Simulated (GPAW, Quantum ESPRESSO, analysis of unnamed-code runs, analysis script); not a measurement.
Records of electronic-structure calculations.

### H_i in AlH3 (R-3c): levels and formation energies (GPAW)

The cell holds 65 atoms: 16 Al and 49 H. Its edges and angles: a = 9.315 Å, b = 9.315 Å, c = 9.315 Å, α = 55.6°, β = 55.6°, γ = 55.6°. It derives from AlH3 (space group R-3c). Nearest the centre at fractional (0.460, 0.107, 0.255): H65 at 1.19 Å, H54 at 1.41 Å, H5 at 1.46 Å, H7 at 1.62 Å, Al1 at 1.83 Å, H4 at 1.89 Å, Al42 at 2.10 Å, H40 at 2.41 Å.

```yaml
method: GPAW plane-wave PAW DFT, PBEsol; relaxation of all atoms of a defect supercell (and 4 further levels or steps)
program: GPAW 26.7.0 and analysis script
settings_of_one_run: k points one point (1/4, 1/4, 1/4), mode pw, nbands 57, convergence density: 1e-05, forces: 0.001, cutoff 550 eV, ecut scale 550, twin task dl-e707875608c18606, cell from relaxed with Quantum ESPRESSO at this level in an earlier run
cost: 6 runs, 16 min in all on 4 MPI ranks of Arm Neoverse V2, shared host (the runs of this entry)
notes: Of the steps between neighbouring charges, (+1/0) (3.05 eV) lies outside the gap. Where such a step puts a carrier into a host band, it costs more at these k-points than at the band edge (no band-filling term is applied), and its value means little; where the carrier stays bound, the too small gap or a large relaxation puts the step outside. Limits: periodic copies of the defect are only 8.7 Å apart; PBEsol makes the gap too small and tends to spread out bound carriers; force components of up to 0.16 eV/Å remain in a run at the final settings.
gap_of_the_host: 2.35 eV
formation_energy_at_charge_plus_1_fermi_level_at_the_valence_top_the_exchanged_atoms_from_their_elements: -1.06 eV
```

With GPAW, H_i has no stable level inside the gap between charges −1 and +1 (the lowest state changes at (+1/−1) 2.68 eV), in a gap of 2.35 eV. The largest correction, 0.212 eV at charge +1, is 0.206 eV from the point charge and 0.006 eV from the shift.

[Logs are printed without paths, hosts, clocks, repeated set-up lines and the standing remarks that a program may print on its own settings, such as how far it seeks lower states.]

[Hosts, paths, dates, database ids (printed as entryN), source tags and the programs' standing remarks are cut or masked in the printed files.]

[This study's Quantum ESPRESSO runs used version 7.5.]
